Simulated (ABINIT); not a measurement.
# Beyond one shot: NaHO (P2_1/m), part 2 of 2

Aim: iterate the self-energy on NaHO (P2_1/m) and follow the gap from cycle to cycle.

ABINIT 10.8.3; LDA and many-body steps on it, plane waves. Known limits of the many-body steps: not at the basis limit; coarse k mesh.

So far. Step 10 (evGW, cycle 1): Against G0W0 in ABINIT (4×4×2 mesh, 90 bands, screening to 130.6 eV, Godby-Needs plasmon pole), the gap moves by +1.219 eV. Step 13 (evGW, cycle 2): Against the cycle before, the gap moves by +0.105 eV.

## 16. evGW, cycle 3

This step: evGW on LDA, plane waves, norm-conserving pseudopotentials.

run.abi

```
acell 3*1.0 Angstrom
rprim 
  3.377892849400 0.000000000000 0.000000000000
  0.000000000000 3.372063600000 0.000000000000
  -1.555168605400 0.000000000000 5.386956247000
ntypat 3
znucl 11 1 8
natom 6
typat 1 1 2 2 3 3
xred 
  0.667027160000 0.250000000000 0.818371550000
  0.332972840000 0.750000000000 0.181628450000
  0.959471820000 0.250000000000 0.419055050000
  0.040528180000 0.750000000000 0.580944950000
  0.146226840000 0.750000000000 0.759474810000
  0.853773160000 0.250000000000 0.240525190000
pp_dirpath "pseudos"
pseudos "Na.upf, H.upf, O.upf"
ecut 38
ngkpt 4 4 2
nshiftk 1
shiftk 0 0 0
kptopt 1
chksymbreak 0
istwfk *1
occopt 1
irdwfk 1
optdriver 4
nband 90
gwcalctyp 10
ecutsigx 38
symsigma 1
nkptgw 18
kptgw 
  0.0000000000 0.0000000000 0.0000000000
  0.2500000000 0.0000000000 0.0000000000
  0.5000000000 0.0000000000 0.0000000000
  0.0000000000 0.2500000000 0.0000000000
  0.2500000000 0.2500000000 0.0000000000
  0.5000000000 0.2500000000 0.0000000000
  0.0000000000 0.5000000000 0.0000000000
  0.2500000000 0.5000000000 0.0000000000
  0.5000000000 0.5000000000 0.0000000000
  0.0000000000 0.0000000000 0.5000000000
  0.2500000000 0.0000000000 0.5000000000
  0.5000000000 0.0000000000 0.5000000000
  0.0000000000 0.2500000000 0.5000000000
  0.2500000000 0.2500000000 0.5000000000
  0.5000000000 0.2500000000 0.5000000000
  0.0000000000 0.5000000000 0.5000000000
  0.2500000000 0.5000000000 0.5000000000
  0.5000000000 0.5000000000 0.5000000000
bdgw 
  11 20
  11 20
  11 20
  11 20
  11 20
  11 20
  11 20
  11 20
  11 20
  11 20
  11 20
  11 20
  11 20
  11 20
  11 20
  11 20
  11 20
  11 20
ecuteps 4.8
irdscr 1
ppmodel 1
irdqps 1
indata_prefix "in"
outdata_prefix "out"
tmpdata_prefix "tmp"
```

The run is started by

```bash
> OMP_NUM_THREADS=1 mpirun -n 8 abinit run.abi > log
```

Elapsed: 3.7 min, on 8 MPI ranks of Arm Neoverse N1, shared host; peak memory 3.2 GiB; 30 min of CPU time.

This step gave:

```yaml
quasiparticle_gap_on_the_mesh: 7.155 eV
gap_of_the_density_functional_on_the_mesh: 2.933 eV
k_of_the_valence_top: 0, 0, 0
k_of_the_conduction_bottom: 0, 0, 0
least_direct_quasiparticle_gap_on_the_computed_points: 7.155 eV
```

Against the cycle before, the gap moves by +0.012 eV.

## 17. Screening, 4×4×2 mesh, 90 bands, screening to 130.6 eV

This step: RPA screening on LDA, plane waves, norm-conserving pseudopotentials.

run.abi

```
acell 3*1.0 Angstrom
rprim 
  3.377892849400 0.000000000000 0.000000000000
  0.000000000000 3.372063600000 0.000000000000
  -1.555168605400 0.000000000000 5.386956247000
ntypat 3
znucl 11 1 8
natom 6
typat 1 1 2 2 3 3
xred 
  0.667027160000 0.250000000000 0.818371550000
  0.332972840000 0.750000000000 0.181628450000
  0.959471820000 0.250000000000 0.419055050000
  0.040528180000 0.750000000000 0.580944950000
  0.146226840000 0.750000000000 0.759474810000
  0.853773160000 0.250000000000 0.240525190000
pp_dirpath "pseudos"
pseudos "Na.upf, H.upf, O.upf"
ecut 38
ngkpt 4 4 2
nshiftk 1
shiftk 0 0 0
kptopt 1
chksymbreak 0
istwfk *1
occopt 1
irdwfk 1
optdriver 3
nband 90
ecuteps 4.8
inclvkb 2
awtr 1
symchi 1
gwcalctyp 10
mbpt_sciss 4.635 eV
nqptdm 1
qptdm 
  0 0 0
indata_prefix "in"
outdata_prefix "out"
tmpdata_prefix "tmp"
```

Wall time 19 s (8 MPI ranks); peak memory 2.4 GiB; 2.5 min of CPU time.

Numbers from this step:

| Item | Value |
| --- | --- |
| ε∞ with local fields, on this mesh, along the program's q direction | 1.962 |
| the same without local fields | 2.102 |
| plasma frequency | 26.82 eV |
| plane waves in the screening matrix | 201 |

This screening uses the functional's bands under a rigid shift, the mean opening of the cycle before.

## 18. Screening, 4×4×2 mesh, 90 bands, screening to 130.6 eV

This step: RPA screening on LDA from quasiparticle energies, plane waves, norm-conserving pseudopotentials.

Changes to run.abi since step 17:

```diff
@@ -33,7 +33,23 @@
 symchi 1
+irdqps 1
 gwcalctyp 10
-mbpt_sciss 4.635 eV
-nqptdm 1
+nqptdm 17
 qptdm 
-  0 0 0
+  0.2500000000 0.0000000000 0.0000000000
+  0.5000000000 0.0000000000 0.0000000000
+  0.0000000000 0.2500000000 0.0000000000
+  0.2500000000 0.2500000000 0.0000000000
+  0.5000000000 0.2500000000 0.0000000000
+  0.0000000000 0.5000000000 0.0000000000
+  0.2500000000 0.5000000000 0.0000000000
+  0.5000000000 0.5000000000 0.0000000000
+  0.0000000000 0.0000000000 0.5000000000
+  0.2500000000 0.0000000000 0.5000000000
+  0.5000000000 0.0000000000 0.5000000000
+  0.0000000000 0.2500000000 0.5000000000
+  0.2500000000 0.2500000000 0.5000000000
+  0.5000000000 0.2500000000 0.5000000000
+  0.0000000000 0.5000000000 0.5000000000
+  0.2500000000 0.5000000000 0.5000000000
+  0.5000000000 0.5000000000 0.5000000000
 indata_prefix "in"
```

mrgscr.stdin

```
2
merged
q0_SCR
out_SCR
1
```

The run is started by

```bash
> OMP_NUM_THREADS=1 mpirun -n 8 abinit run.abi > log; mrgscr < mrgscr.stdin
```

It took 90 s on 8 MPI ranks; peak memory 2 GiB.

Numbers from this step:

```
plasma frequency                    : 26.82 eV
plane waves in the screening matrix : 201
```

This screening reads the quasiparticle levels of the cycle before.

## 19. evGW, cycle 4

This step: evGW on LDA, plane waves, norm-conserving pseudopotentials.

Changes to run.abi since step 18:

```diff
@@ -27,12 +27,10 @@
 irdwfk 1
-optdriver 3
+optdriver 4
 nband 90
-ecuteps 4.8
-inclvkb 2
-awtr 1
-symchi 1
-irdqps 1
 gwcalctyp 10
-nqptdm 17
-qptdm 
+ecutsigx 38
+symsigma 1
+nkptgw 18
+kptgw 
+  0.0000000000 0.0000000000 0.0000000000
   0.2500000000 0.0000000000 0.0000000000
@@ -54,2 +52,25 @@
   0.5000000000 0.5000000000 0.5000000000
+bdgw 
+  11 20
+  11 20
+  11 20
+  11 20
+  11 20
+  11 20
+  11 20
+  11 20
+  11 20
+  11 20
+  11 20
+  11 20
+  11 20
+  11 20
+  11 20
+  11 20
+  11 20
+  11 20
+ecuteps 4.8
+irdscr 1
+ppmodel 1
+irdqps 1
 indata_prefix "in"
```

The run is started by

```bash
> OMP_NUM_THREADS=1 mpirun -n 8 abinit run.abi > log
```

Wall time 3.8 min (8 MPI ranks); peak memory 3.2 GiB.

Numbers from this step:

| Item | Value |
| --- | --- |
| quasiparticle gap on the mesh | 7.156 eV |
| gap of the density functional on the mesh | 2.933 eV |
| k of the valence top | 0, 0, 0 |
| k of the conduction bottom | 0, 0, 0 |
| least direct quasiparticle gap on the computed points | 7.156 eV |

Against the cycle before, the gap moves by +0.001 eV.

## 20. The runs together

Times are wall times on 8 MPI ranks of Arm Neoverse N1, shared host, good to a factor of about two. A run's time includes the screening step that it read.

```csv
run,mesh,bands,screening cutoff (eV),DFT gap (eV),gap on the mesh (eV),direct (eV),ε∞ used,time
G0W0,4×4×2,90,130.6,2.933,5.819,5.819,2.39,2 min
"evGW0, cycle 1",4×4×2,90,130.6,2.933,6.406,6.406,2.39,5.8 min
"evGW0, cycle 2",4×4×2,90,130.6,2.933,6.274,6.274,2.39,5.5 min
"evGW0, cycle 3",4×4×2,90,130.6,2.933,6.272,6.272,2.39,5.5 min
"evGW, cycle 1",4×4×2,90,130.6,2.933,7.038,7.038,2.02,5.5 min
"evGW, cycle 2",4×4×2,90,130.6,2.933,7.143,7.143,1.97,5.2 min
"evGW, cycle 3",4×4×2,90,130.6,2.933,7.155,7.155,1.96,5.8 min
"evGW, cycle 4",4×4×2,90,130.6,2.933,7.156,7.156,1.96,5.6 min
```

## 21. Summary of results

| Item | Value |
| --- | --- |
| G0W0 | 5.819 eV |
| evGW0, cycle 1 | 6.406 eV |
| evGW0, cycle 2 | 6.274 eV |
| evGW0, cycle 3 | 6.272 eV |
| evGW, cycle 1 | 7.038 eV |
| evGW, cycle 2 | 7.143 eV |
| evGW, cycle 3 | 7.155 eV |
| evGW, cycle 4 | 7.156 eV |
| known limits | not at the basis limit; coarse k mesh |

In words: Only the bands that the input lists are updated; the others, empty or deep, keep the functional's energies or take a rigid shift. The evGW loop starts from the last levels of evGW0, so its cycles and time come on top of those. evGW0 ends at 6.27 eV, +0.45 eV from G0W0, after 3 cycles that took 11 min beside the first screening; the last moved the gap by 0.002 eV. evGW ends at 7.16 eV, +1.34 eV from G0W0, after 4 cycles that took 22 min beside the first screening; the last moved the gap by 0.001 eV. The first cycle of evGW0 takes the full correction, without the factor Z, so it overshoots the one-shot value. Bands and cutoff are finite, so the gap is not at the basis limit. The miss can reach some tenths of an eV and take either sign; the mesh is an error of its own. The 4×4×2 mesh is coarse for this cell, which bears on the long-range parts of exchange and screening. In the updated screening the q = 0 part is built from Kohn-Sham bands under a rigid shift, the other q from the quasiparticle levels.

[Paths, hosts, dates, memory and timing lines, banners, echoed tables and standing remarks are left out of the program output.]

[Logs are printed without paths, hosts, clocks, repeated set-up lines and the standing remarks that a program may print on its own settings, such as how far it seeks lower states.]

[Runs of the session that timed out or met a known fault of the program may be left out.]

[Hosts, paths, dates, database ids (printed as entryN), source tags and the programs' standing remarks are cut or masked in the printed files.]

[G0W0 gaps are taken among the corrected bands and points alone; a level outside them can change the order at an edge.]

[Where the unnamed code stands beside ABINIT at settings called matched, ABINIT's density can come from a denser mesh and the files from another edition; pairs whose starting gaps differed by over 0.03 eV were left out, so agreement reads better than it is.]
